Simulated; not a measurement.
**KBr (Fm-3m): converging a phonon calculation**

How do the frequencies of KBr (Fm-3m) move with q mesh, k mesh and cutoff?

Method: DFT PBE, scalar-relativistic, plane waves, PAW; PAW set soft_1.

Report form: the programs' logs are mostly left out.

### 1. The structure

It takes space group Fm-3m (No. 225, cubic). Conventional cell: a = 6.701 Å, b = 6.701 Å, c = 6.701 Å, α = 90.00°, β = 90.00°, γ = 90.00°. K has 6 Br at 3.35 Å nearest. Br has 6 K at 3.35 Å nearest. Farther neighbours and most contacts between anions are not listed.

### 2. Tight relaxation

Phonons need a cell at rest on their own settings, so the relaxation is repeated with tight tolerances on forces and stress on the k mesh and occupations of the first response run.

input.yaml

```yaml
crystal:
  lattice:
    - [0.0, 3.3504302509, 3.3504302509]
    - [3.3504302509, 0.0, 3.3504302509]
    - [3.3504302509, 3.3504302509, 0.0]
  atoms:
    - { symbol: K, position: [0.0, 0.0, 0.0] }
    - { symbol: Br, position: [0.5, 0.5, 0.5] }
kpoints:
  mp_grid: { grid: [8, 8, 8] }
hamiltonian:
  xc: pbe
  pseudopotentials: { kind: paw, paw: { folder: soft_1 } }
scf:
  occupations: { method: fixed }
output:
  forces: true
  stress: true
  eigenvalues: true
relax:
  adjacent_minimum: "off"
  f_tol: 0.001
  max_steps: 60
  cell: { stress_tol: 0.01 }
```

Launch:

```sh
> dft run input.yaml --threads 4 --pin off --max-ram 10240MiB --backend cpu --events-out ev --progress --plain --runs-dir out
```

Elapsed: 2.3 s, on 4 threads of Arm Neoverse V1, shared host; peak memory 0.4 GiB.

Little changed from the start: no atom moved by 0.005 Å and no cell edge by 0.1 %.

This step gave:

| Quantity | Value |
| --- | --- |
| pressure | 9.05e-5 GPa |
| gap on the k-mesh | 4.311 eV |
| volume per atom | 37.69 Å³ |
| direct gap on mesh | 4.311 eV |

The forces vanish by symmetry and the pressure is 0.000 GPa, within the tolerances set. The cell now holds 37.69 Å³/atom.

### 3. The dispersion

Stability and thermal properties need the whole zone. Linear response on a 4×4×4 q mesh gives force constants as far as a supercell of that size would, and the tensors from the zone-centre run are typed in so that the long-range dipole term is interpolated apart.

input.yaml

```yaml
crystal:
  lattice:
    - [0.0, 3.3528531246, 3.3528531246]
    - [3.3528531246, 0.0, 3.3528531246]
    - [3.3528531246, 3.3528531246, 0.0]
  atoms:
    - { symbol: K, position: [0.0, 0.0, 0.0] }
    - { symbol: Br, position: [0.5, 0.5, 0.5] }
kpoints:
  mp_grid: { grid: [8, 8, 8] }
hamiltonian:
  xc: pbe
  pseudopotentials: { kind: paw, paw: { folder: soft_1 } }
scf:
  occupations: { method: fixed }
output:
  eigenvalues: true
phonons:
  method: dfpt
  qmesh: [4, 4, 4]
  temperatures: { t_max: 1000, t_step: 50 }
  qpath:
    path:
      - [[0.0, 0.0, 0.0], [0.5, 0.0, 0.5], [0.625, 0.25, 0.625]]
      - [[0.375, 0.375, 0.75], [0.0, 0.0, 0.0], [0.5, 0.5, 0.5], [0.5, 0.25, 0.75], [0.5, 0.0, 0.5]]
    npoints: 10
  non_analytic_term:
    high_frequency_dielectric_tensor: [[2.4978, 0.0, 0.0], [0.0, 2.4978, 0.0], [0.0, 0.0, 2.4978]]
    born_effective_charges:
      - { species: K, tensor: [[1.1355, 0.0, 0.0], [0.0, 1.1355, 0.0], [0.0, 0.0, 1.1355]] }
      - { species: Br, tensor: [[-1.1355, 0.0, 0.0], [0.0, -1.1355, 0.0], [0.0, 0.0, -1.1355]] }
    source: "zone-centre run at this cell"
```

Run time: 87 s. Hardware: 4 threads; peak memory 1.2 GiB; 5.7 min of CPU time.

This step gave:

| Quantity | Value |
| --- | --- |
| sum-rule residual before enforcement | 3.54e-5 eV/Å² |
| lowest frequency on the path | 0 cm⁻¹ |
| point group | m-3m |
| highest frequency on the path or at a solved wavevector | 151.3 cm⁻¹ |
| mean frequency | 82.4 cm⁻¹ |
| Debye temperature (second moment) | 162 K |
| logarithmic mean frequency | 76.9 cm⁻¹ |
| highest optical mode at the zone centre (no LO-TO term) | 100.2 cm⁻¹ |
| lowest optical zone-centre mode | 100.2 cm⁻¹ |
| lowest mode on the q mesh (acoustic modes at Γ apart) | 30.62 cm⁻¹ |
| zero-point energy per atom | 15.32 meV |
| heat capacity at 300 K | 24.58 J/(mol atoms K) |
| vibrational entropy at 300 K | 49.99 J/(mol atoms K) |

Frequencies (cm⁻¹) solved at each irreducible wavevector; negative means imaginary. Frequencies by wavevector, by row:

```csv
q in reciprocal lattice units,star,mode 1,mode 2,mode 3,mode 4,mode 5,mode 6
0 0 0,1,0,0,0,100.2,100.2,100.2
0 0 0.25,8,40.1,40.1,57,95.5,95.5,145.2
0 0 -0.5,4,62.8,62.8,86.3,86.3,87.8,134.7
0 0.25 0.25,6,30.6,30.6,72.2,102.2,102.2,124
0 0.25 -0.5,24,50.7,63.6,73,97,100.6,118.6
0 0.25 -0.25,12,48.9,62.5,79.2,86.2,104.8,124.2
0 -0.5 -0.5,3,42,42,72.2,104,104,110.9
0.25 -0.5 -0.25,6,60.4,60.4,70.6,98.6,107.4,107.4
```

Interpolated from a 4×4×4 q mesh, with the LO-TO term (at Γ the limit along the path; where Γ stands inside the path, tables give the limit on arrival). Phonon branches along the path, in cm⁻¹:

```csv
point,branch 1,branch 2,branch 3,branch 4,branch 5,branch 6
Γ,0,0,0,100,100,151
halfway,31,31,72,102,102,124
X,42,42,72,104,104,111
halfway,45,51,71,102,106,110
U,52,66,68,98,109,109
jump to K,52,66,68,98,109,109
halfway,37,53,67,89,104,136
Γ,0,0,0,100,100,151
halfway,40,40,57,96,96,145
L,63,63,86,86,88,135
halfway,60,63,78,92,100,121
W,60,60,71,99,107,107
halfway,48,56,69,102,105,110
X,42,42,72,104,104,111
```

Symmetry leaves 8 wavevectors to solve. The lowest mode among them, the acoustic zeros apart, lies at q = (0, 0.25, 0.25) and is real, 30.6 cm⁻¹.

### 4. Another q mesh, q mesh 2×2×2

The q mesh is changed to 2×2×2, to see how far the force constants must reach.

Changes to input.yaml since step 3:

```diff
@@ -19,3 +19,3 @@
   method: dfpt
-  qmesh: [4, 4, 4]
+  qmesh: [2, 2, 2]
   temperatures: { t_max: 1000, t_step: 50 }
```

The job ended after 15 s (4 threads; peak memory 0.67 GiB).

This step gave:

```
mean frequency                                        : 82.5 cm⁻¹
logarithmic mean frequency                            : 77 cm⁻¹
lowest mode on the q mesh (acoustic modes at Γ apart) : 41.95 cm⁻¹
zero-point energy per atom                            : 15.34 meV
vibrational entropy at 300 K                          : 49.96 J/(mol atoms K)
```

Frequencies (cm⁻¹) solved at each irreducible wavevector; negative means imaginary. Frequencies by wavevector, by row:

```csv
q in reciprocal lattice units,star,mode 1,mode 2,mode 3,mode 4,mode 5,mode 6
0 0 0,1,0,0,0,100.2,100.2,100.2
0 0 -0.5,4,62.8,62.8,86.3,86.3,87.8,134.7
0 -0.5 -0.5,3,42,42,72.2,104,104,110.9
```

Interpolated from a 2×2×2 q mesh, with the LO-TO term (at Γ the limit along the path; where Γ stands inside the path, tables give the limit on arrival). The phonon branches at the labelled points (cm⁻¹):

```csv
point,branch 1,branch 2,branch 3,branch 4,branch 5,branch 6
Γ,0,0,0,100,100,151
halfway,33,33,72,104,104,126
X,42,42,72,104,104,111
halfway,44,50,70,102,105,111
U,50,65,66,97,109,111
jump to K,50,65,66,97,109,111
halfway,39,54,68,86,106,136
Γ,0,0,0,100,100,151
halfway,41,41,58,95,95,145
L,63,63,86,86,88,135
halfway,59,60,78,91,100,123
W,59,59,68,96,109,109
halfway,48,55,69,101,106,111
X,42,42,72,104,104,111
```

The mean frequency is 82.5 cm⁻¹, +0.1 cm⁻¹ against the base run.

On this path the spectrum ends at 151 cm⁻¹ (at Γ). No branch goes imaginary on this path.

### 5. Another q mesh, k-mesh 9×9×9, q mesh 3×3×3

The q mesh is changed to 3×3×3, to see how far the force constants must reach; the k mesh is 9×9×9, against 8×8×8 in the base run, so that the q mesh divides it.

Changes to input.yaml since step 4:

```diff
@@ -9,3 +9,3 @@
 kpoints:
-  mp_grid: { grid: [8, 8, 8] }
+  mp_grid: { grid: [9, 9, 9] }
 hamiltonian:
@@ -19,3 +19,3 @@
   method: dfpt
-  qmesh: [2, 2, 2]
+  qmesh: [3, 3, 3]
   temperatures: { t_max: 1000, t_step: 50 }
```

It took 53 s on 4 threads; peak memory 1 GiB; 3.4 min of CPU time.

Frequencies (cm⁻¹) solved at each irreducible wavevector; negative means imaginary. Frequencies by wavevector, by row:

```csv
q in reciprocal lattice units,star,mode 1,mode 2,mode 3,mode 4,mode 5,mode 6
0 0 0,1,0,0,0,100.2,100.2,100.2
0 0 0.3333,8,51,51,72.3,92,92,140.8
0 0.3333 0.3333,6,36.9,36.9,81.6,103.1,103.1,111.8
0 0.3333 -0.3333,12,58,61.5,77,92.7,107.6,112
```

The mean frequency is 82.4 cm⁻¹, +0.0 cm⁻¹ against the base run, whose k mesh differs too.

### 6. Another q mesh, k-mesh 12×12×12, q mesh 6×6×6

The q mesh is changed to 6×6×6, to see how far the force constants must reach; the k mesh is 12×12×12, against 8×8×8 in the base run, so that the q mesh divides it.

Changes to input.yaml since step 5:

```diff
@@ -9,3 +9,3 @@
 kpoints:
-  mp_grid: { grid: [9, 9, 9] }
+  mp_grid: { grid: [12, 12, 12] }
 hamiltonian:
@@ -19,3 +19,3 @@
   method: dfpt
-  qmesh: [3, 3, 3]
+  qmesh: [6, 6, 6]
   temperatures: { t_max: 1000, t_step: 50 }
```

It took 14 min on 4 threads; peak memory 3.1 GiB.

Frequencies (cm⁻¹) solved at each irreducible wavevector; negative means imaginary. Frequencies by wavevector, by row:

```csv
q in reciprocal lattice units,star,mode 1,mode 2,mode 3,mode 4,mode 5,mode 6
0 0 0,1,0,0,0,100.2,100.2,100.2
0 0 0.1667,8,27.6,27.6,39.2,98.1,98.1,148.5
0 0 0.3333,8,51,51,72.3,92,92,140.8
0 0 -0.5,4,62.8,62.8,86.3,86.3,87.8,134.7
0 0.1667 0.1667,6,22,22,52.7,101.2,101.2,138
0 0.1667 0.3333,24,38.5,44.8,72.7,95.7,99.5,131
0 0.1667 -0.5,24,55.9,65.6,77,92.5,95.7,126.3
0 0.1667 -0.3333,24,52.5,62.6,80.5,86.2,99.8,128.1
0 0.1667 -0.1667,12,33.3,48,61.9,91.6,102.4,138.6
0 0.3333 0.3333,6,36.9,36.9,81.6,103.1,103.1,111.8
0 0.3333 -0.5,24,46.1,54.7,73.2,100.8,104.3,112.2
0 0.3333 -0.3333,12,58,61.5,77,92.7,107.6,112
0 -0.5 -0.5,3,42,42,72.2,104,104,110.9
0.1667 0.3333 -0.5,24,47.3,59,75.7,94.8,104.6,118.2
0.1667 0.3333 -0.3333,24,59.8,61.8,74.5,95,103.8,114.3
0.1667 -0.5 -0.3333,12,52.4,63.1,66.8,101,105.7,109.1
```

The mean frequency is 82.4 cm⁻¹, +0.0 cm⁻¹ against the base run, whose k mesh differs too.

### 7. The series together

Times are for 4 threads of Arm Neoverse V1, shared host. The series side by side:

```csv
no.,q mesh,k-mesh,mean frequency (cm⁻¹),zero-point energy per atom (meV),lowest frequency on the path (cm⁻¹),time,memory (GiB)
1,2×2×2,8×8×8,82.5,15.34,0,15 s,0.67
2,3×3×3,9×9×9,82.4,15.32,0,53 s,1.0
3,6×6×6,12×12×12,82.4,15.32,0,14 min,3.1
```

The runs together. The phonon density of states by wavenumber; read off at these points; values in 1/cm⁻¹/cell:

```csv
wavenumber (cm⁻¹),"2×2×2, 8×8×8","3×3×3, 9×9×9","6×6×6, 12×12×12"
1.0,1.0e-5,1.0e-5,1.0e-5
5.0,1.4e-4,2.2e-4,1.7e-4
9.0,4.4e-4,0.00141,9.7e-4
13.0,0.00157,0.00276,0.00188
17.0,0.0027,0.00455,0.00359
21.0,0.0046,0.00671,0.00585
25.0,0.00708,0.00964,0.00876
29.0,0.0105,0.0132,0.0124
33.0,0.0153,0.0176,0.0174
37.0,0.0232,0.0236,0.0249
41.0,0.0389,0.0338,0.0377
45.0,0.0580,0.0504,0.0514
49.0,0.0643,0.0566,0.0573
53.0,0.0710,0.0639,0.0640
57.0,0.0910,0.0789,0.0782
61.0,0.139,0.0856,0.0766
65.0,0.0155,0.0475,0.0607
69.0,0.0431,0.0360,0.0363
73.0,0.0604,0.0526,0.0611
75.0,0.0821,0.0621,0.0755
79.0,0.0503,0.0641,0.0576
83.0,0.0138,0.0169,0.0108
87.0,0.0531,0.0406,0.0324
91.0,0.0708,0.077,0.0729
95.0,0.0892,0.0928,0.0947
99.0,0.0869,0.108,0.120
103.0,0.113,0.154,0.131
105.0,0.125,0.105,0.101
107.0,0.0829,0.0409,0.0442
111.0,0.0602,0.0352,0.0668
115.0,0.034,0.0300,0.0331
119.0,0.0300,0.0278,0.0289
123.0,0.0285,0.0265,0.0267
127.0,0.0277,0.0259,0.0254
131.0,0.0274,0.0257,0.0248
135.0,0.0237,0.0228,0.0214
139.0,0.0154,0.0153,0.0143
143.0,0.0111,0.0113,0.0106
147.0,0.0073,0.00748,0.00705
151.0,6.4e-4,9.2e-4,8.4e-4
```

The runs together, line C_V. Table of C_V by temperature; values in J/mol-atom/K:

```csv
temperature (K),"2×2×2, 8×8×8","3×3×3, 9×9×9","6×6×6, 12×12×12"
0,0,0,0
50,15.9,15.9,15.9
100,22.0,22,22.0
150,23.6,23.6,23.6
200,24.1,24.1,24.1
250,24.4,24.4,24.4
300,24.6,24.6,24.6
350,24.7,24.7,24.7
400,24.7,24.7,24.7
450,24.8,24.8,24.8
500,24.8,24.8,24.8
550,24.8,24.8,24.8
600,24.9,24.9,24.9
650,24.9,24.9,24.9
700,24.9,24.9,24.9
750,24.9,24.9,24.9
800,24.9,24.9,24.9
850,24.9,24.9,24.9
900,24.9,24.9,24.9
950,24.9,24.9,24.9
1000,24.9,24.9,24.9
```

### 8. Another k mesh, k-mesh 2×2×2, q mesh 2×2×2

The k mesh is changed to 2×2×2 on a small fixed q mesh, to find the coarsest that serves.

input.yaml, the sections that differ from step 6:

```yaml
kpoints:
  mp_grid: { grid: [2, 2, 2] }
phonons:
  method: dfpt
  dielectric: true
  rigid_motions: translations
  qmesh: [2, 2, 2]
  temperatures: { t_max: 1000, t_step: 50 }
  qpath:
    path:
      - [[0.0, 0.0, 0.0], [0.5, 0.0, 0.5], [0.625, 0.25, 0.625]]
      - [[0.375, 0.375, 0.75], [0.0, 0.0, 0.0], [0.5, 0.5, 0.5], [0.5, 0.25, 0.75], [0.5, 0.0, 0.5]]
    npoints: 10
# crystal, hamiltonian, scf, output: as in step 6
```

Elapsed: 6.4 s, on 4 threads; peak memory 0.42 GiB.

The run finished; it serves as a test, and its numbers are not taken as the result.

### 9. Another k mesh, k-mesh 4×4×4, q mesh 2×2×2

The k mesh is changed to 4×4×4 on a small fixed q mesh, to find the coarsest that serves.

Changes to input.yaml since step 8:

```diff
@@ -9,3 +9,3 @@
 kpoints:
-  mp_grid: { grid: [2, 2, 2] }
+  mp_grid: { grid: [4, 4, 4] }
 hamiltonian:
```

It took 8.3 s on 4 threads; peak memory 0.48 GiB.

The run finished; it serves as a test, and its numbers are not taken as the result.

### 10. Another k mesh, k-mesh 6×6×6, q mesh 2×2×2

The k mesh is changed to 6×6×6 on a small fixed q mesh, to find the coarsest that serves.

Changes to input.yaml since step 9:

```diff
@@ -9,3 +9,3 @@
 kpoints:
-  mp_grid: { grid: [4, 4, 4] }
+  mp_grid: { grid: [6, 6, 6] }
 hamiltonian:
```

It took 10 s on 4 threads; peak memory 0.51 GiB; 38 s of CPU time.

Frequencies (cm⁻¹) solved at each irreducible wavevector; negative means imaginary. Frequencies by wavevector, by row:

```csv
q in reciprocal lattice units,star,mode 1,mode 2,mode 3,mode 4,mode 5,mode 6
0 0 0,1,0,0,0,100.2,100.2,100.2
0 0 -0.5,4,62.8,62.8,86.3,86.3,87.8,134.7
0 -0.5 -0.5,3,42,42,72.2,104,104,110.9
```

The highest optical mode at the zone centre (no LO-TO term) is 100.2 cm⁻¹, +0.0 cm⁻¹ against the base run.

### 11. Another k mesh, q mesh 2×2×2

The k mesh is changed to 8×8×8 on a small fixed q mesh, to find the coarsest that serves.

Changes to input.yaml since step 10:

```diff
@@ -9,3 +9,3 @@
 kpoints:
-  mp_grid: { grid: [6, 6, 6] }
+  mp_grid: { grid: [8, 8, 8] }
 hamiltonian:
```

Wall time 19 s (4 threads); peak memory 0.64 GiB.

Frequencies (cm⁻¹) solved at each irreducible wavevector; negative means imaginary. Frequencies by wavevector, by row:

```csv
q in reciprocal lattice units,star,mode 1,mode 2,mode 3,mode 4,mode 5,mode 6
0 0 0,1,0,0,0,100.2,100.2,100.2
0 0 -0.5,4,62.8,62.8,86.3,86.3,87.8,134.7
0 -0.5 -0.5,3,42,42,72.2,104,104,110.9
```

The highest optical mode at the zone centre (no LO-TO term) is 100.2 cm⁻¹, +0.0 cm⁻¹ against the base run.

### 12. Another k mesh, k-mesh 12×12×12, q mesh 2×2×2

The k mesh is changed to 12×12×12 on a small fixed q mesh, to find the coarsest that serves.

Changes to input.yaml since step 11:

```diff
@@ -9,3 +9,3 @@
 kpoints:
-  mp_grid: { grid: [8, 8, 8] }
+  mp_grid: { grid: [12, 12, 12] }
 hamiltonian:
```

Wall time 52 s (4 threads); peak memory 1.2 GiB.

The highest optical mode at the zone centre (no LO-TO term) is 100.2 cm⁻¹, +0.0 cm⁻¹ against the base run.

### 13. The series together

Times are for 4 threads of Arm Neoverse V1, shared host. Results by setting:

```csv
no.,k-mesh,lowest mode on the q mesh (acoustic modes at Γ apart) (cm⁻¹),highest frequency on the path or at a solved wavevector (cm⁻¹),time,memory (GiB)
1,6×6×6,41.95,151.3,10 s,0.51
2,8×8×8,41.95,151.3,19 s,0.64
3,12×12×12,41.95,151.3,52 s,1.2
```

(Part 1 of 2 ends here.)

[Logs are printed without paths, hosts, clocks, repeated set-up lines and the standing remarks that a program may print on its own settings, such as how far it seeks lower states.]

[Hosts, paths, dates, database ids (printed as entryN), source tags and the programs' standing remarks are cut or masked in the printed files.]
